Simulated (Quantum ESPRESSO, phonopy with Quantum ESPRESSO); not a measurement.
# CaF2 (Fm-3m): a volume series of phonon spectra, part 6 of 8

Wanted: mode Grüneisen parameters of CaF2 and a free-energy fit over volumes.

Experimental results on record:
- heat capacity C_P per formula unit 68.7 J/mol/K near room temperature (given in “High-Throughput Prediction of Finite-Temperature Properties using the Quasi-Harmonic Approximation”, 2016, arXiv:1603.06924)

Quantum ESPRESSO 7.5; DFT PBE, scalar-relativistic, plane waves, GBRV ultrasoft pseudopotentials.

So far. Step 5 (Born charges and dielectric tensor): The Born charges sum to zero within 0.0015 e; the rest is removed before use. Acoustic frequencies in this log differ from zero by the error of the sum rule, which ph.x does not impose. Step 6 (A displaced supercell): At this level the gap is 7.14 eV on the k-mesh of the self-consistent run, which can miss the band edges.

## Step 8: Phonons, V/V0 1

This step: DFT PBE, scalar-relativistic, plane waves, GBRV ultrasoft pseudopotentials (phonopy with Quantum ESPRESSO 4.10.0 / 7.5).

Elapsed: 7.8 min, on 4 threads of Arm Neoverse N1, shared host; 28 min of CPU time.

This step gave:

```yaml
point_group: m-3m
highest_frequency: 449.4 cm⁻¹
debye_temperature_from_the_second_moment: 468 K
lowest_frequency_on_the_path: 0 cm⁻¹
zero_point_energy: 0.1335 eV/cell
```

Phonopy, LO-TO term from ph.x's tensors. Phonon branches along the path, in cm⁻¹:

| point | branch 1 | branch 2 | branch 3 | branch 4 | branch 5 | branch 6 | branch 7 | branch 8 | branch 9 |
| --- | --- | --- | --- | --- | --- | --- | --- | --- | --- |
| Γ | 0 | 0 | 0 | 230 | 230 | 306 | 306 | 306 | 449 |
| halfway | 101 | 101 | 196 | 209 | 209 | 234 | 314 | 314 | 425 |
| X | 113 | 160 | 160 | 178 | 178 | 306 | 316 | 316 | 378 |
| halfway | 119 | 166 | 171 | 176 | 192 | 297 | 312 | 316 | 373 |
| U | 131 | 171 | 185 | 197 | 221 | 273 | 303 | 318 | 361 |
| jump to K | 131 | 171 | 185 | 197 | 221 | 272 | 303 | 318 | 361 |
| halfway | 113 | 124 | 182 | 211 | 253 | 266 | 279 | 317 | 400 |
| Γ | 0 | 0 | 0 | 230 | 230 | 306 | 306 | 306 | 449 |
| halfway | 99 | 99 | 154 | 235 | 235 | 291 | 291 | 299 | 413 |
| L | 138 | 138 | 232 | 257 | 257 | 260 | 260 | 320 | 338 |
| halfway | 156 | 176 | 181 | 213 | 250 | 265 | 273 | 338 | 340 |
| W | 136 | 149 | 187 | 244 | 244 | 256 | 256 | 343 | 349 |
| halfway | 123 | 156 | 182 | 194 | 198 | 289 | 300 | 324 | 368 |
| X | 113 | 160 | 160 | 178 | 178 | 306 | 316 | 316 | 378 |

The phonon branches as a text plot (rows in cm⁻¹):

```
    440 |*****                     ********
    421 |     ****               **        **
    403 |         *             *            **
    384 |          ****       **                               **
    365 |              ****                    *            ***
    346 |                  ***                  ****  ******
    328 |                  *****                 *****      ***
    309 |******************     ************   **            ****
    290 |  **      **  **  *     ****      ****              **
    272 |    *    *      ** *****              ** ******   **
    253 |                  ******              *************
    234 |**   ****         ***   ************** *****   ** *
    215 |  *****         ************          *    ****    *
    197 |     *****    *****                         *       **
    178 |          ********     *            **       ***********
    159 |    *    ******   ***              *       ****** ******
    140 |         *        ***** **             ******  ****
    122 |       ** ********     *          * ***            *****
    103 |  ** **                 ****       *
     84 |    *                   **      ***
     66 |                          **
     47 | ***                        *  ***
     28 | *                          *  *
      9 |*                            **
         Γ           X  U|K            Γ         L        W     X
```

Harmonic. Thermo, by row:

| T (K) | F_vib (meV/atom) | S (J/mol-atom/K) | C_V (J/mol-atom/K) |
| --- | --- | --- | --- |
| 0 | 44.5 | 0 | 0 |
| 50 | 44.39 | 0.901 | 2.809 |
| 100 | 42.89 | 5.339 | 10.83 |
| 150 | 38.69 | 10.88 | 16.33 |
| 200 | 31.69 | 16.03 | 19.38 |
| 250 | 22.18 | 20.56 | 21.12 |
| 300 | 10.48 | 24.51 | 22.18 |
| 350 | -3.14 | 27.99 | 22.86 |
| 400 | -18.46 | 31.07 | 23.32 |
| 450 | -35.29 | 33.84 | 23.65 |
| 500 | -53.49 | 36.34 | 23.89 |
| 550 | -72.92 | 38.63 | 24.06 |
| 600 | -93.49 | 40.73 | 24.2 |
| 650 | -115.1 | 42.67 | 24.31 |
| 700 | -137.7 | 44.48 | 24.39 |
| 750 | -161.2 | 46.16 | 24.46 |
| 800 | -185.5 | 47.74 | 24.52 |
| 850 | -210.7 | 49.23 | 24.57 |
| 900 | -236.5 | 50.63 | 24.61 |
| 950 | -263.1 | 51.97 | 24.64 |
| 1000 | -290.4 | 53.23 | 24.67 |

The modes has structure finer than the step of the table below, so its rows give means over 20 cm⁻¹, whole bins alone (the curve runs from -10 to 471 cm⁻¹). Peaks (cm⁻¹: height): Ca 147.4: 0.0189, 217.1: 0.0225, 262.5: 0.0175; F 147.4: 0.0256, 220.1: 0.0264, 314.0: 0.0458.

Phonopy on the run's constants, 17x17x17 mesh, Gaussian sigma 3.4 cm⁻¹. The modes by wavenumber; means over each step; values in 1/cm⁻¹/cell:

```csv
wavenumber (cm⁻¹),Ca,F
0,1.5e-5,1.4e-5
20,1.4e-4,1.3e-4
40,5.1e-4,4.6e-4
60,0.00114,9.9e-4
80,0.00229,0.00188
100,0.00425,0.00330
120,0.00781,0.00818
140,0.0164,0.0209
160,0.0165,0.0216
180,0.0126,0.0132
200,0.0160,0.0201
220,0.0209,0.0250
240,0.0148,0.0248
260,0.0145,0.0237
280,0.00635,0.0239
300,0.00204,0.0289
320,8.3e-4,0.0357
340,0.00176,0.0166
360,0.00245,0.0132
380,0.00291,0.00890
400,0.00270,0.00462
420,0.00208,0.00275
440,0.00107,0.00123
460,2.8e-5,3.1e-5
```

No LO-TO term. The modes at Γ (shares of kinetic energy by element, %):

```csv
mode,frequency (cm⁻¹),symmetry,Ca %,F %
1,0.0,T1u,51,49
2,0.0,T1u,51,49
3,0.0,T1u,51,49
4,229.6,T1u,49,51
5,229.6,T1u,49,51
6,229.6,T1u,49,51
7,306.4,T2g,0,100
8,306.4,T2g,0,100
9,306.4,T2g,0,100
```

Displacements in mode 4 (229.6 cm⁻¹), the largest set to 1:
```
Ca1 -0.54  0.95  0.87
F2   0.57 -1.00 -0.92
F3   0.57 -1.00 -0.92
```

Displacements in mode 8 (306.4 cm⁻¹), the largest set to 1:
```
Ca1  0.00  0.00  0.00
F2   0.18  0.31  1.00
F3  -0.18 -0.31 -1.00
```

No mode is imaginary beyond numerical noise along the path.

The time given is that of the 2 pw.x runs on displaced cells behind this step.

## Step 9: Ground state at this cell, V/V0 1.015

A tight ground state at this cell gives the energy of this member; its pressure is the stress at this cutoff, which can carry an offset from the finite basis.

This step: DFT PBE, scalar-relativistic, plane waves, GBRV ultrasoft pseudopotentials (Quantum ESPRESSO 7.5).

System of this step: CaF2. It takes space group Fm-3m (No. 225, cubic). The conventional cell has a = 5.536 Å, b = 5.536 Å, c = 5.536 Å, α = 90.00°, β = 90.00°, γ = 90.00°. Nearest to Ca lie 8 F at 2.40 Å. F has 4 Ca at 2.40 Å nearest. Farther neighbours and most contacts between anions are not listed.

scf.in

```
&control
   calculation = 'scf'
   prefix = 'x'
   outdir = './tmp'
   pseudo_dir = './pseudo'
   tprnfor = .true.
   tstress = .true.
/
&system
   ibrav = 0
   nat = 3
   ntyp = 2
   ecutwfc = 45.0
   ecutrho = 270.0
   occupations = 'fixed'
   nbnd = 14
/
&electrons
   conv_thr = 1.0d-12
   mixing_beta = 0.7
   electron_maxstep = 100
/
ATOMIC_SPECIES
 Ca     40.0780  Ca.upf
 F      18.9984  F.upf
CELL_PARAMETERS angstrom
     0.000000000    2.768019486    2.768019486
     2.768019486    0.000000000    2.768019486
     2.768019486    2.768019486    0.000000000
ATOMIC_POSITIONS crystal
 Ca     0.000000000   0.000000000   0.000000000
 F      0.250000000   0.250000000   0.250000000
 F      0.750000000   0.750000000   0.750000000
K_POINTS automatic
 8 8 8 0 0 0
```

Command:

```bash
$ OMP_NUM_THREADS=1 mpirun -n 4 pw.x -nk 4 -in scf.in > scf.out
```

The program printed:

```text
[banner, memory and clock lines left out]
Program PWSCF v.7.5

     Message from routine setup:
     using ibrav=0 with symmetry is DISCOURAGED, use correct ibrav instead

     G-vector sticks info

     bravais-lattice index     =            0
     lattice parameter (alat)  =       7.3975  a.u.
     unit-cell volume          =     286.2424 (a.u.)^3
     number of atoms/cell      =            3
     number of atomic types    =            2
     number of electrons       =        24.00
[...]
atom    3 type  2   force =     0.00000000    0.00000000   -0.00000000

     Total force =     0.000000     Total SCF correction =     0.000000

     Computing stress (Cartesian axis) and pressure

          total   stress  (Ry/bohr**3)                   (kbar)     P=      -11.06
[...]
0.00000000  -0.00007522   0.00000000            0.00      -11.06        0.00
   0.00000000   0.00000000  -0.00007522            0.00        0.00      -11.06

     XML data file, charge density, pseudopotentials, collected wavefunctions
[key lines of the parts left out:]
!    total energy              =    -172.70965488 Ry
convergence has been achieved in  13 iterations
```

It took 9.3 s on 4 MPI ranks; 32 s of CPU time.

At this level the gap is 7.05 eV on the k-mesh of the self-consistent run, which can miss the band edges.

## Step 10: Born charges and dielectric tensor

In a polar crystal the Born charges and ε∞ give the long-range dipole term that a finite supercell misses. They are those of this k-mesh and were not tested on a denser one; where the gap is small they converge slowly, and the LO modes with them.

ph.in

```
phonons
&inputph
   prefix = 'x'
   outdir = './tmp'
   fildyn = 'x.dyn'
   tr2_ph = 1.0d-18
   epsil = .true.
/
0.000000000 0.000000000 0.000000000
```

scf.in is that of step 9.

Command:

```bash
$ OMP_NUM_THREADS=1 mpirun -n 4 ph.x -nk 4 -in ph.in > ph.out
```

The program printed:

```text
[banner, memory and clock lines left out]
Program PHONON v.7.5

     ./tmp/x.save/

     IMPORTANT: XC functional enforced from input :
     Exchange-correlation= PBE
                           (   1   4   3   4   0   0   0)
     Any further DFT definition will be discarded
     Please, verify this is what you really want

     G-vector sticks info

     Check: negative core charge=   -0.000002
     Reading collected, re-writing distributed wavefunctions in ./tmp/

     Number and degeneracy of irreps per q-point
       N         xq(1)         xq(2)         xq(3)   N irreps
[...]
freq (    1) =       0.285326 [THz] =       9.517452 [cm-1]
     freq (    2) =       0.285326 [THz] =       9.517452 [cm-1]
     freq (    3) =       0.285326 [THz] =       9.517452 [cm-1]
[...]
freq (    8) =       8.969775 [THz] =     299.199501 [cm-1]
     freq (    9) =       8.969775 [THz] =     299.199501 [cm-1]
 **************************************************************************

     Mode symmetry, O_h (m-3m)  point group:

     freq (   1-   3) =          9.5  [cm-1]   --> T_1u G_15  G_4- I
     freq (   4-   6) =        219.5  [cm-1]   --> T_1u G_15  G_4- I
     freq (   7-   9) =        299.2  [cm-1]   --> T_2g G_25' G_5+ R
```

Wall time 2 min (4 MPI ranks).

ε∞:

```
2.25 0.00 0.00
0.00 2.25 0.00
0.00 0.00 2.25
```

The Born charges sum to zero within 0.0015 e; the rest is removed before use. Acoustic frequencies in this log differ from zero by the error of the sum rule, which ph.x does not impose.

## Step 11: A displaced supercell

One atom (for the harmonic constants) or a pair of atoms (for the cubic ones) is moved by a few hundredths of an ångström; the forces on all atoms give a column of force constants. The threshold is tight because the forces are small.

System of this step: CaF2. It takes space group Imm2 (No. 44, orthorhombic). The conventional cell has a = 7.829 Å, b = 11.072 Å, c = 7.829 Å, α = 90.00°, β = 90.00°, γ = 90.00°. Ca has 8 F at 2.38 to 2.41 Å nearest. Nearest to Ca lie 8 F at 2.40 Å. Ca has 8 F at 2.40 Å nearest. F has 4 Ca at 2.38 to 2.40 Å nearest. Farther neighbours and most contacts between anions are not listed.

disp-00001.in

```
&control
   calculation = 'scf'
   prefix = 'x'
   outdir = './tmp'
   pseudo_dir = './pseudo'
   tprnfor = .true.
   disk_io = 'none'
/
&system
   ibrav = 0
   nat = 24
   ntyp = 2
   ecutwfc = 45.0
   ecutrho = 270.0
   occupations = 'fixed'
   nbnd = 98
/
&electrons
   conv_thr = 1.0d-11
   mixing_beta = 0.7
   electron_maxstep = 100
/
ATOMIC_SPECIES
 Ca     40.0780  Ca.upf
 F      18.9984  F.upf
CELL_PARAMETERS angstrom
     0.000000000    5.536038972    5.536038972
     5.536038972    0.000000000    5.536038972
     5.536038972    5.536038972    0.000000000
ATOMIC_POSITIONS crystal
 Ca     0.002554559   0.000000000   0.000000000
 Ca     0.500000000   0.000000000   0.000000000
 Ca     0.000000000   0.500000000   0.000000000
 Ca     0.500000000   0.500000000   0.000000000
 Ca     0.000000000   0.000000000   0.500000000
 Ca     0.500000000   0.000000000   0.500000000
 Ca     0.000000000   0.500000000   0.500000000
 Ca     0.500000000   0.500000000   0.500000000
 F      0.125000000   0.125000000   0.125000000
 F      0.625000000   0.125000000   0.125000000
 F      0.125000000   0.625000000   0.125000000
 F      0.625000000   0.625000000   0.125000000
 F      0.125000000   0.125000000   0.625000000
 F      0.625000000   0.125000000   0.625000000
 F      0.125000000   0.625000000   0.625000000
 F      0.625000000   0.625000000   0.625000000
 F      0.375000000   0.375000000   0.375000000
 F      0.875000000   0.375000000   0.375000000
 F      0.375000000   0.875000000   0.375000000
 F      0.875000000   0.875000000   0.375000000
 F      0.375000000   0.375000000   0.875000000
 F      0.875000000   0.375000000   0.875000000
 F      0.375000000   0.875000000   0.875000000
 F      0.875000000   0.875000000   0.875000000
K_POINTS automatic
 3 3 3 0 0 0
```

Command:

```bash
$ OMP_NUM_THREADS=1 mpirun -n 2 pw.x -nk 2 -in disp-00001.in > disp-00001.out
```

The program printed:

```text
[banner, memory and clock lines left out]
Program PWSCF v.7.5

     Message from routine setup:
     using ibrav=0 with symmetry is DISCOURAGED, use correct ibrav instead

     G-vector sticks info

     bravais-lattice index     =            0
     lattice parameter (alat)  =      14.7949  a.u.
     unit-cell volume          =    2289.9395 (a.u.)^3
     number of atoms/cell      =           24
     number of atomic types    =            2
     number of electrons       =       192.00
[...]
atom    1 type  1   force =     0.00000000   -0.00361768   -0.00361768
     atom    2 type  1   force =     0.00000000    0.00148397    0.00148397
     atom    3 type  1   force =     0.00080327   -0.00053345    0.00068053
[...]
atom   23 type  2   force =    -0.00000463    0.00034701    0.00034701
     atom   24 type  2   force =    -0.00005832    0.00027804    0.00027804

     Total force =     0.006187     Total SCF correction =     0.000000
     Message from routine punch:
     Nothing written, as per user request (disk_io='none')
[key lines of the parts left out:]
!    total energy              =   -1381.67714061 Ry
convergence has been achieved in  15 iterations
```

Elapsed: 6.6 min, on 2 MPI ranks.

## Step 12: Phonons, V/V0 1.015

This step: DFT PBE, scalar-relativistic, plane waves, GBRV ultrasoft pseudopotentials (phonopy with Quantum ESPRESSO 4.10.0 / 7.5).

The job ended after 7.6 min (4 threads).

Phonopy, LO-TO term from ph.x's tensors. Phonon branches along the path, in cm⁻¹:

```
    point  branch 1  branch 2  branch 3  branch 4  branch 5  branch 6  branch 7  branch 8  branch 9
        Γ         0         0         0       220       220       299       299       299       442
  halfway        98        98       193       200       200       228       306       306       418
        X       105       152       152       173       173       301       308       308       371
  halfway       110       159       163       172       187       292       304       308       366
        U       123       167       178       190       214       267       295       312       354
jump to K       123       167       178       190       214       267       295       312       354
  halfway       109       122       176       203       244       259       271       311       394
        Γ         0         0         0       220       220       299       299       299       442
  halfway        98        98       148       225       225       284       284       293       406
        L       136       136       222       247       247       253       253       314       335
  halfway       152       172       174       206       240       258       266       333       333
        W       127       142       181       240       240       248       248       336       342
  halfway       114       149       177       187       194       284       292       317       362
        X       105       152       152       173       173       301       308       308       371
```

The phonon branches as a text plot (rows in cm⁻¹):

```
    433 |*****                     ********
    415 |     ****               **        **
    396 |         *             *            **
    378 |          ****       **                               **
    359 |              ****                    *            ***
    341 |                  ***                  ************
    323 |                  *****                 *****      **
    304 |******************     ***********    **             ***
    286 | ***      **  ** **     ****      ****              **
    267 |         *      ** **  ***          **** ******   **
    249 |    *             *  ***               ****  ******
    230 |     ****         ***** *****     ***** *****  ** *
    212 |*****           ******************     * ******    *
    194 |     ****     ** **                   *     *       **
    175 |         *********     *            **       * *********
    157 |    *    *  ****  ***              *       *****    ****
    138 |         ***      ***** **             ******  *****
    120 |       ** **   ***     *          * ***          ****
    101 |  ** **     ***        *****       *                 ***
     83 |    *                   **      ***
     65 |                          **
     46 | ***                      ***  ***
     28 | *                          *  *
      9 |*                            **
         Γ           X  U|K            Γ         L        W     X
```

No mode is imaginary beyond numerical noise along the path. The highest zone-centre mode (no LO–TO term) moved by -2.3 % for a volume change of +1.5 %.

The time given is that of the 2 pw.x runs on displaced cells behind this step.

## Step 13: Ground state at this cell, V/V0 0.985

A tight ground state at this cell gives the energy of this member; its pressure is the stress at this cutoff, which can carry an offset from the finite basis.

This step: DFT PBE, scalar-relativistic, plane waves, GBRV ultrasoft pseudopotentials (Quantum ESPRESSO 7.5).

System of this step: CaF2. It takes space group Fm-3m (No. 225, cubic). Conventional cell: a = 5.481 Å, b = 5.481 Å, c = 5.481 Å, α = 90.00°, β = 90.00°, γ = 90.00°. Ca has 8 F at 2.37 Å nearest. Nearest to F lie 4 Ca at 2.37 Å. Farther neighbours and most contacts between anions are not listed.

scf.in, as its differences from that of step 10:

```diff
@@ -26,5 +26,5 @@
 CELL_PARAMETERS angstrom
-     0.000000000    2.768019486    2.768019486
-     2.768019486    0.000000000    2.768019486
-     2.768019486    2.768019486    0.000000000
+     0.000000000    2.740475177    2.740475177
+     2.740475177    0.000000000    2.740475177
+     2.740475177    2.740475177    0.000000000
 ATOMIC_POSITIONS crystal
```

Command:

```bash
$ OMP_NUM_THREADS=1 mpirun -n 4 pw.x -nk 4 -in scf.in > scf.out
```

The program printed:

```text
[banner, memory and clock lines left out]
Program PWSCF v.7.5

     Message from routine setup:
     using ibrav=0 with symmetry is DISCOURAGED, use correct ibrav instead

     G-vector sticks info

     bravais-lattice index     =            0
     lattice parameter (alat)  =       7.3239  a.u.
     unit-cell volume          =     277.7821 (a.u.)^3
     number of atoms/cell      =            3
     number of atomic types    =            2
     number of electrons       =        24.00
[...]
atom    3 type  2   force =     0.00000000   -0.00000000    0.00000000

     Total force =     0.000000     Total SCF correction =     0.000000

     Computing stress (Cartesian axis) and pressure

          total   stress  (Ry/bohr**3)                   (kbar)     P=       12.33
[...]
-0.00000000   0.00008379  -0.00000000           -0.00       12.33       -0.00
  -0.00000000  -0.00000000   0.00008379           -0.00       -0.00       12.33

     XML data file, charge density, pseudopotentials, collected wavefunctions
[key lines of the parts left out:]
!    total energy              =    -172.70961964 Ry
convergence has been achieved in  13 iterations
```

Run time: 7 s. Hardware: 4 MPI ranks.

The run ends at a pressure of 1.23 GPa.

## Step 14: Zone-centre response

In a polar crystal the Born charges and ε∞ give the long-range dipole term that a finite supercell misses. They are those of this k-mesh and were not tested on a denser one; where the gap is small they converge slowly, and the LO modes with them.

ph.in is that of step 10.

scf.in is that of step 13.

Command:

```bash
$ OMP_NUM_THREADS=1 mpirun -n 4 ph.x -nk 4 -in ph.in > ph.out
```

The program printed:

```text
[banner, memory and clock lines left out]
Program PHONON v.7.5

     ./tmp/x.save/

     IMPORTANT: XC functional enforced from input :
     Exchange-correlation= PBE
                           (   1   4   3   4   0   0   0)
     Any further DFT definition will be discarded
     Please, verify this is what you really want

     G-vector sticks info

     Check: negative core charge=   -0.000001
     Reading collected, re-writing distributed wavefunctions in ./tmp/

     Number and degeneracy of irreps per q-point
       N         xq(1)         xq(2)         xq(3)   N irreps
[...]
freq (    1) =       0.279283 [THz] =       9.315870 [cm-1]
     freq (    2) =       0.279283 [THz] =       9.315870 [cm-1]
     freq (    3) =       0.279283 [THz] =       9.315870 [cm-1]
[...]
freq (    8) =       9.400695 [THz] =     313.573442 [cm-1]
     freq (    9) =       9.400695 [THz] =     313.573442 [cm-1]
 **************************************************************************

     Mode symmetry, O_h (m-3m)  point group:

     freq (   1-   3) =          9.3  [cm-1]   --> T_1u G_15  G_4- I
     freq (   4-   6) =        239.3  [cm-1]   --> T_1u G_15  G_4- I
     freq (   7-   9) =        313.6  [cm-1]   --> T_2g G_25' G_5+ R
```

Elapsed: 1.9 min, on 4 MPI ranks; 7.7 min of CPU time.

The Born charges sum to zero within 0.0015 e; the rest is removed before use. Acoustic frequencies in this log differ from zero by the error of the sum rule, which ph.x does not impose.

(Part 6 of 8 ends here.)

[Logs are printed without paths, hosts, clocks, repeated set-up lines and the standing remarks that a program may print on its own settings, such as how far it seeks lower states.]

[Hosts, paths, dates, database ids (printed as entryN), source tags and the programs' standing remarks are cut or masked in the printed files.]

[A step with changed settings may run another functional than the one named; its input shows which.]

[Of the runs on displaced cells, only some may be shown.]
